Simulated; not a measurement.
## N_Si in Si (Fd-3m), charge +1

Wanted: the geometry of N_Si at charge +1 in Si (Fd-3m), and the states that it brings. We take a cell of 72 host atoms with 1 Si taken out and 1 N put in.

Main program and level: unnamed code; plane-wave PAW DFT, PBEsol; relaxation and single points of a defect supercell at fixed charge in a uniform background.

## Step 1: The starting structure

The cell holds 72 atoms: 71 Si and 1 N. Its edges and angles: a = 11.527 Å, b = 11.527 Å, c = 15.369 Å, α = 60.0°, β = 60.0°, γ = 60.0°. It derives from Si (space group Fd-3m). Nearest the centre at fractional (0.583, 0.583, 0.438): N35 at 0.00 Å, Si38 at 2.35 Å, Si60 at 2.35 Å, Si44 at 2.35 Å, Si36 at 2.35 Å, Si59 at 3.84 Å, Si57 at 3.84 Å, Si43 at 3.84 Å. The cell carries charge +1.

Structure file:

```xyz
72
Lattice="0.0000 8.1506 8.1506 8.1506 0.0000 8.1506 10.8674 10.8674 0.0000" Properties=species:S:1:pos:R:3 pbc="T T T"
Si    4.0753    4.0753    4.0753
Si    2.7169    2.7169    2.7169
Si    6.7922    6.7922    4.0753
Si    5.4337    5.4337    2.7169
Si    9.5090    9.5090    4.0753
Si    8.1506    8.1506    2.7169
Si   12.2259   12.2259    4.0753
Si   10.8674   10.8674    2.7169
Si    6.7922    4.0753    6.7922
Si    5.4337    2.7169    5.4337
Si    9.5090    6.7922    6.7922
Si    8.1506    5.4337    5.4337
Si   12.2259    9.5090    6.7922
Si   10.8674    8.1506    5.4337
Si   14.9427   12.2259    6.7922
Si   13.5843   10.8674    5.4337
Si    9.5090    4.0753    9.5090
Si    8.1506    2.7169    8.1506
Si   12.2259    6.7922    9.5090
Si   10.8674    5.4337    8.1506
Si   14.9427    9.5090    9.5090
Si   13.5843    8.1506    8.1506
Si   17.6596   12.2259    9.5090
Si   16.3012   10.8674    8.1506
Si    4.0753    6.7922    6.7922
Si    2.7169    5.4337    5.4337
Si    6.7922    9.5090    6.7922
Si    5.4337    8.1506    5.4337
Si    9.5090   12.2259    6.7922
Si    8.1506   10.8674    5.4337
Si   12.2259   14.9427    6.7922
Si   10.8674   13.5843    5.4337
Si    6.7922    6.7922    9.5090
Si    5.4337    5.4337    8.1506
N     9.5090    9.5090    9.5090
Si    8.1506    8.1506    8.1506
Si   12.2259   12.2259    9.5090
Si   10.8674   10.8674    8.1506
Si   14.9427   14.9427    9.5090
Si   13.5843   13.5843    8.1506
Si    9.5090    6.7922   12.2259
Si    8.1506    5.4337   10.8674
Si   12.2259    9.5090   12.2259
Si   10.8674    8.1506   10.8674
Si   14.9427   12.2259   12.2259
Si   13.5843   10.8674   10.8674
Si   17.6596   14.9427   12.2259
Si   16.3012   13.5843   10.8674
Si    4.0753    9.5090    9.5090
Si    2.7169    8.1506    8.1506
Si    6.7922   12.2259    9.5090
Si    5.4337   10.8674    8.1506
Si    9.5090   14.9427    9.5090
Si    8.1506   13.5843    8.1506
Si   12.2259   17.6596    9.5090
Si   10.8674   16.3012    8.1506
Si    6.7922    9.5090   12.2259
Si    5.4337    8.1506   10.8674
Si    9.5090   12.2259   12.2259
Si    8.1506   10.8674   10.8674
Si   12.2259   14.9427   12.2259
Si   10.8674   13.5843   10.8674
Si   14.9427   17.6596   12.2259
Si   13.5843   16.3012   10.8674
Si    9.5090    9.5090   14.9427
Si    8.1506    8.1506   13.5843
Si   12.2259   12.2259   14.9427
Si   10.8674   10.8674   13.5843
Si   14.9427   14.9427   14.9427
Si   13.5843   13.5843   13.5843
Si   17.6596   17.6596   14.9427
Si   16.3012   16.3012   13.5843
```

The host's dielectric constants go in as inputs: 13.29 for the electrons alone, 13.29 with the ions, computed on the host (DFPT, PBEsol).

The cell's shortest repeat is 11.5 Å.

## Step 2: Relaxing the atoms, PBEsol

Each atom starts 0.05 Å or so off its site in a random direction: a symmetric start keeps its symmetry, and would miss off-centre moves and Jahn–Teller distortions. Forces are taken at one point at (¼, ¼, ¼). The cell holds 1 electron fewer than the neutral one, with a uniform background that keeps it neutral on the whole.

qp1.relax/input.yaml

```yaml
crystal:
  lattice:
    - [0.0, 2.71686156, 2.71686156]
    - [2.71686156, 0.0, 2.71686156]
    - [2.71686156, 2.71686156, 0.0]
  atoms:
    - { symbol: Si, position: [0.75, 0.75, 0.75] }
    - { symbol: Si, position: [0.5, 0.5, 0.5] }
  supercell: [3, 3, 4]
  defects: [{ substitution: { at: 34, symbol: "N" } }]
total_charge: 1
basis:
  ecutwfc: 420
  xc_grid: 2
hamiltonian:
  xc: pbesol
kpoints:
  mp_grid: { grid: [1, 1, 1], shift: [0.25, 0.25, 0.25] }
scf:
  occupations: { method: fixed }
  max_iter: 60
output:
  forces: true
  charged_corrections: { epsilon: 13.29, static_epsilon: 13.29 }
relax:
  f_tol: 0.02
  max_steps: 80
  random_displacement: { amplitude: 0.05, seed: 9385 }
checkpoint:
  write: "../qp1.relax.run"
  compress: false
  write_wavefunctions: true
  write_every: 100000
```

Started as:

```bash
$ dft run input.yaml --threads 4 --pin off --max-ram 6594MiB --backend cpu --events-out ev --progress --plain --runs-dir out
```

Numbers of over 12 decimals in the logs are rounded to 6 here.

What it wrote:

```text
[... repeated set-up lines and file paths are left out, and long positions are rounded to six places ...]
Engine: dft, aarch64-unknown-linux-gnu
Pseudopotentials: kind: paw
Pseudopotential: Si, paw, valence charge 4, recommended cutoff 420 eV (normal), Si.paw
Pseudopotential: N, paw, valence charge 5, recommended cutoff 420 eV (normal), N.paw
Functional definition: PBEsol
  exchange = pbesol_x
  correlation = pbesol_c
Crystal: 72 atoms, lattice volume = 1443.893 Å³
Basis set: ecut = 420 eV, 28153 PW (Γ), exchange–correlation on 160×160×216 points (8 copies of the dense FFT grid, shifted against one another)
Bands: 216, of which v1, the nominal top of the filled ones, is band 144 counted from 1 (143 counted from 0)
Symmetry: 1 space group operations
k-points: 1
Non-local potential: Si, projectors of the file, l = 0: 2, l = 1: 2, l = 2: 2
Non-local potential: N, projectors of the file, l = 0: 2, l = 1: 2, l = 2: 1
PAW form: soft (Blöchl's): semilocal exchange-correlation on the pseudo side does not see the compensation charge
PAW frozen core: Si, regenerated for the run's functional, and the local potential with it (the file was generated under x = pbe(κ = 0.804, μ = 0.219515), c = pbe(β = 0.066725))
PAW frozen core: N, regenerated for the run's functional, and the local potential with it (the file was generated under x = pbe(κ = 0.804, μ = 0.219515), c = pbe(β = 0.066725))
PAW one-centre angular grid: Si, 110 points (default); XC on 64 Gauss nodes
PAW one-centre angular grid: N, 110 points (default); XC on 64 Gauss nodes
Initial density: superposition of atomic densities (neutral atoms scaled as one to the charged cell's electrons: chi_scale 0, normalization atom), corrected by the library's trained network
Initial wavefunctions: pseudopotential atomic-orbital guess
Functional: x = pbesol(κ = 0.804, μ = 0.123457), c = pbesol(β = 0.046)
SCF iter   1: F=—  HF=-44503.583368 eV  |F-HF|=—  |Δ(HF+E_count)|=         —  Δρ=3.63e-3  dr2=3.31e-1  ethr=1.77e-3  ⟨swp⟩=5.0  Hψ=891  notcnv=0  defer=69
preconditioner: auto → Resta (q_TF=auto, 2.085 Å⁻¹)  ε∞=5.6  [insulator: Δε(μ)=0.197 eV  Ē_g=7.727 eV  n_scr=224 (ndim 8)  ℏωp=16.6 eV  f_vac=0.000  ε∞_Penn≈5.6]
SCF iter   2: F=—  HF=-44503.536517 eV  |F-HF|=—  |Δ(HF+E_count)|=   4.69e-2  Δρ=2.32e-3  dr2=9.51e-2  ethr=1.15e-4  ⟨swp⟩=3.0  Hψ=371  notcnv=0  defer=70
SCF iter   3: F=—  HF=-44503.530240 eV  |F-HF|=—  |Δ(HF+E_count)|=   6.28e-3  Δρ=1.85e-3  dr2=7.56e-2  ethr=3.30e-5  ⟨swp⟩=3.0  Hψ=295  notcnv=0  defer=70
SCF iter   4: F=—  HF=-44503.520959 eV  |F-HF|=—  |Δ(HF+E_count)|=   9.28e-3  Δρ=4.13e-4  dr2=4.06e-3  ethr=2.63e-5  ⟨swp⟩=3.0  Hψ=295  notcnv=0  defer=70
SCF iter   5: F=—  HF=-44503.521175 eV  |F-HF|=—  |Δ(HF+E_count)|=   2.16e-4  Δρ=9.45e-5  dr2=2.87e-4  ethr=1.41e-6  ⟨swp⟩=2.0  Hψ=217  notcnv=0  defer=70
SCF iter   6: F=—  HF=-44503.521247 eV  |F-HF|=—  |Δ(HF+E_count)|=   7.20e-5  Δρ=4.45e-5  dr2=6.01e-5  ethr=9.95e-8  ⟨swp⟩=2.0  Hψ=227  notcnv=0  defer=70
SCF iter   7: F=-44503.521258 eV  HF=-44503.521257 eV  |F-HF|=3.82e-7  |Δ(HF+E_count)|=   1.05e-5  Δρ=1.16e-5  dr2=2.95e-6  ethr=3.47e-9  ⟨swp⟩=2.0  Hψ=656  notcnv=0
SCF 1 converged in 7 iterations: F = -44503.521258 eV  dr2 = 2.95e-6
  greatest PAW one-centre occupation: 0.802 electrons in one spin orbital (limit 2), on the N atom at site 34 (counted from 0), in its partial waves of l = 0
relax step   1: F+E_penalty+E_count = -44503.52125783 eV  Δ(F+E_penalty+E_count) = +0.000e0 eV  max|allowed force component| = 1.990e0 eV/Å  Δτ_max = 0.0000 Å  (7 SCF iters, dr2 threshold 1.00e-5 eV, accepted)
[... the SCF cycles and remarks between the steps are left out from here to the last step ...]
relax step   2: F+E_penalty+E_count = -44505.78521022 eV  Δ(F+E_penalty+E_count) = -2.264e0 eV  max|allowed force component| = 9.894e-1 eV/Å  Δτ_max = 0.1981 Å  (6 SCF iters, dr2 threshold 1.00e-4 eV, accepted)
relax step   3: F+E_penalty+E_count = -44506.23277417 eV  Δ(F+E_penalty+E_count) = -4.476e-1 eV  max|allowed force component| = 2.262e-1 eV/Å  Δτ_max = 0.1957 Å  (6 SCF iters, dr2 threshold 6.12e-5 eV, accepted)
relax step   4: F+E_penalty+E_count = -44506.24779041 eV  Δ(F+E_penalty+E_count) = -1.502e-2 eV  max|allowed force component| = 5.083e-2 eV/Å  Δτ_max = 0.0251 Å  (5 SCF iters, dr2 threshold 3.20e-6 eV, accepted)
relax step   5: F+E_penalty+E_count = -44506.24935710 eV  Δ(F+E_penalty+E_count) = -1.567e-3 eV  max|allowed force component| = 2.192e-2 eV/Å  Δτ_max = 0.0049 Å  (6 SCF iters, accepted)
SCF iter   1: F=—  HF=-44506.249132 eV  |F-HF|=—  |Δ(HF+E_count)|=         —  Δρ=6.44e-5  dr2=4.45e-5  ethr=1.92e-7  ⟨swp⟩=4.0  Hψ=420  notcnv=0  defer=70
SCF iter   2: F=—  HF=-44506.249476 eV  |F-HF|=—  |Δ(HF+E_count)|=   3.44e-4  Δρ=3.50e-5  dr2=1.26e-5  ethr=1.55e-8  ⟨swp⟩=2.0  Hψ=225  notcnv=0  defer=68
SCF iter   3: F=—  HF=-44506.249475 eV  |F-HF|=—  |Δ(HF+E_count)|=   1.04e-6  Δρ=1.86e-5  dr2=5.94e-6  ethr=4.38e-9  ⟨swp⟩=2.0  Hψ=292  notcnv=0  defer=68
SCF iter   4: F=—  HF=-44506.249474 eV  |F-HF|=—  |Δ(HF+E_count)|=   1.05e-6  Δρ=2.16e-6  dr2=1.00e-7  ethr=3.47e-11  ⟨swp⟩=4.0  Hψ=801  notcnv=0
SCF iter   5: F=-44506.249474 eV  HF=-44506.249474 eV  |F-HF|=2.20e-9  |Δ(HF+E_count)|=   5.10e-9  Δρ=6.31e-7  dr2=9.09e-9  ethr=3.47e-11  ⟨swp⟩=4.0  Hψ=524  notcnv=0
SCF 6 converged in 5 iterations: F = -44506.249474 eV  dr2 = 9.09e-9
relax step   6: F+E_penalty+E_count = -44506.24947368 eV  Δ(F+E_penalty+E_count) = -1.166e-4 eV  max|allowed force component| = 1.268e-2 eV/Å  Δτ_max = 0.0019 Å  (5 SCF iters, accepted)
NSCF: frozen V_eff on 1 k-points
the band table was solved once a step of the walk had ended and its energy, with any forces and stress, was formed, with the checks that follow a solve (1236 applications of the Hamiltonian). They found nothing against the state; [...]
SCF converged after 5 iterations
Free energy (F): -44506.249474 eV
Harris-Foulkes:  -44506.249474 eV  (|F-HF|=2.20e-9)
Internal energy: -44506.249474 eV  (E = F + TS)
E sigma→0 (E₀):  -44506.249474 eV
Fermi energy:    5.927608 eV
--- Per-component energies (eV) ---
  E_band       = 280.608047
  E_kinetic    = 2962.711912
  E_local      = -2298.572901  (includes V_loc(G=0)·N_el)
  E_nonlocal   = 1881.170091
  E_hartree    = 651.479687
  E_xc         = -3922.071583
  E_vxc        = -3375.953070  (∫ρ·V_xc dr)
  E_paw        = -35544.519695  (= ΣΔE_a)
  E_vpaw       = -191.708592  (= ΣTr[D̂ρ^β])
  E_aug_tail   = 0.000512  (compensation charges beyond the density's cutoff)
  E_ewald      = -8238.716402
  E_core_change = 2.268905  (= ΣΔE_core)
  E_smearing   = -0.000000  (= −TS)
  E_closure    = -0.000000  (closes the sum)
  E_deformation_potential = 12.449762  (in the stress; not in F)
  Σ components = -44506.249474   (vs F -44506.249474, Δ=0.00e0)
--- Forces (eV/Å), atoms counted from 1 ---
  atom   1  Si    -0.00071577    -0.00136413     0.00064642
  atom   2  Si    -0.00079211     0.00001026    -0.00059267
  [... 8 atoms left out ...]
  atom  11  Si     0.00124791     0.00135014     0.00016352
  [... 1 atom left out ...]
  atom  13  Si    -0.00056429    -0.00074683    -0.00008972
  [... 13 atoms left out ...]
  atom  27  Si    -0.00034052     0.00083783    -0.00044838
  [... 1 atom left out ...]
  atom  29  Si    -0.00154119     0.00008670    -0.00036863
  [... 3 atoms left out ...]
  atom  33  Si     0.00024724     0.00076148     0.00034646
  [... 1 atom left out ...]
  atom  35  N     -0.00840160     0.01267804    -0.00039031
  atom  36  Si    -0.00094911    -0.00245037    -0.00019239
  [... 1 atom left out ...]
  atom  38  Si     0.00050685     0.00037130    -0.00066033
  [... 5 atoms left out ...]
  atom  44  Si     0.00615015    -0.00694404     0.00732704
  [... 15 atoms left out ...]
  atom  60  Si     0.00469405    -0.00610229    -0.00553832
  [... 12 atoms left out ...]
  max |Σ_I F_I| component: 1.74e-5 eV/Å
--- Charged-cell corrections in eV (Makov–Payne, q = +1.000 e, ε = 13.290) ---
  F (periodic)     = -44506.249474  (uncorrected; the corrections below are reported, never added to it)
  E_corr1          = +0.136236  (monopole, q²α_M/2εL)
  F Makov-Payne    = -44506.113238  (F + E_corr1; no measured alignment; for a localised charge, not one spread in a band: unchecked)
  no potential alignment in this run, which stands beside a crystal: run the host's input off dft write-host-input, and read the two finished runs by dft place-levels (neither reads a slab, a wire or a sheet, whose cell leaves a vacuum)
--- Band table (eV) ---
  k-point 0: bands = ["-10.3176", "-5.6506", "-5.0471", "-4.9517", [... 208 left out ...] "10.1333", "10.1486", "10.1655", "10.1721"]
--- Relaxed structure (6 steps of the walk, 6 accepted, 0 SCFs on fresh bases) ---
  F+E_penalty+E_count = -44506.24947368 eV   max|allowed force component| = 1.268e-2 eV/Å
  atoms:
    - { symbol: Si, position: [0.249224, 0.248870, 0.188437] }
    - { symbol: Si, position: [0.167462, 0.167252, 0.123106] }
    [... 8 atoms left out ...]
    - { symbol: Si, position: [0.254873, 0.585164, 0.437937] }
    [... 1 atom left out ...]
    - { symbol: Si, position: [0.258986, 0.585264, 0.678331] }
    [... 13 atoms left out ...]
    - { symbol: Si, position: [0.585326, 0.254728, 0.437947] }
    [... 1 atom left out ...]
    - { symbol: Si, position: [0.585370, 0.258919, 0.678306] }
    [... 3 atoms left out ...]
    - { symbol: Si, position: [0.586789, 0.586602, 0.189996] }
    [... 1 atom left out ...]
    - { symbol: N, position: [0.583453, 0.583486, 0.438217] }
    - { symbol: Si, position: [0.511741, 0.511596, 0.381754] }
    [... 1 atom left out ...]
    - { symbol: Si, position: [0.512704, 0.512638, 0.596030] }
    [... 5 atoms left out ...]
    - { symbol: Si, position: [0.510362, 0.799593, 0.383271] }
    [... 15 atoms left out ...]
    - { symbol: Si, position: [0.800362, 0.510017, 0.383102] }
    [... 12 atoms left out ...]
```

The job ended after 64 s (4 threads of Arm Neoverse V2, shared host; peak memory 2 GiB).

The steps of the relaxation:

| step | energy less that of the first step (eV) | largest force component (eV/Å) |
| --- | --- | --- |
| 1 | 0.0000 | 1.9903 |
| 2 | -2.2640 | 0.9894 |
| 3 | -2.7115 | 0.2262 |
| 4 | -2.7265 | 0.0508 |
| 5 | -2.7281 | 0.0219 |
| 6 | -2.7282 | 0.0127 |

The atoms that moved most (Å, from the sites as typed, ahead of the random displacement, the mean shift of all atoms taken out):

| atom | dx | dy | dz | length |
| --- | --- | --- | --- | --- |
| Si38 | -0.207 | -0.208 | 0.206 | 0.358 |
| Si44 | -0.180 | 0.178 | -0.191 | 0.317 |
| Si60 | 0.175 | -0.177 | -0.187 | 0.312 |
| Si36 | 0.173 | 0.172 | 0.190 | 0.310 |
| Si29 | -0.022 | -0.080 | 0.089 | 0.122 |
| Si13 | -0.079 | -0.023 | 0.089 | 0.121 |
| Si41 | -0.021 | 0.077 | -0.079 | 0.112 |
| Si57 | 0.075 | -0.020 | -0.078 | 0.110 |

The largest force component ends at 0.0127 eV/Å, within the tolerance of 0.02 eV/Å. The energy fell by 2.73 eV, counted from the randomly displaced start.

Neighbours of N35 at the end:

| atom | distance (Å) |
| --- | --- |
| Si38 | 1.980 |
| Si44 | 2.034 |
| Si60 | 2.042 |
| Si36 | 2.060 |
| Si13 | 3.715 |
| Si29 | 3.716 |
| Si41 | 3.739 |
| Si57 | 3.743 |
| Si43 | 3.754 |
| Si59 | 3.757 |
| Si37 | 3.758 |
| Si19 | 3.770 |
| Si51 | 3.775 |
| Si33 | 3.778 |
| Si11 | 3.780 |
| Si27 | 3.781 |

(Part 1 of 3 ends here.)

[Logs are printed without paths, hosts, clocks, repeated set-up lines and the standing remarks that a program may print on its own settings, such as how far it seeks lower states.]

[Hosts, paths, dates, database ids (printed as entryN), source tags and the programs' standing remarks are cut or masked in the printed files.]

[A defect's name tells the site on which it was built; relaxed atoms can leave that site.]

[For some hosts the program warned that the k-mesh of the response run may be too coarse for force constants and the static dielectric constant; such warnings are not shown here.]
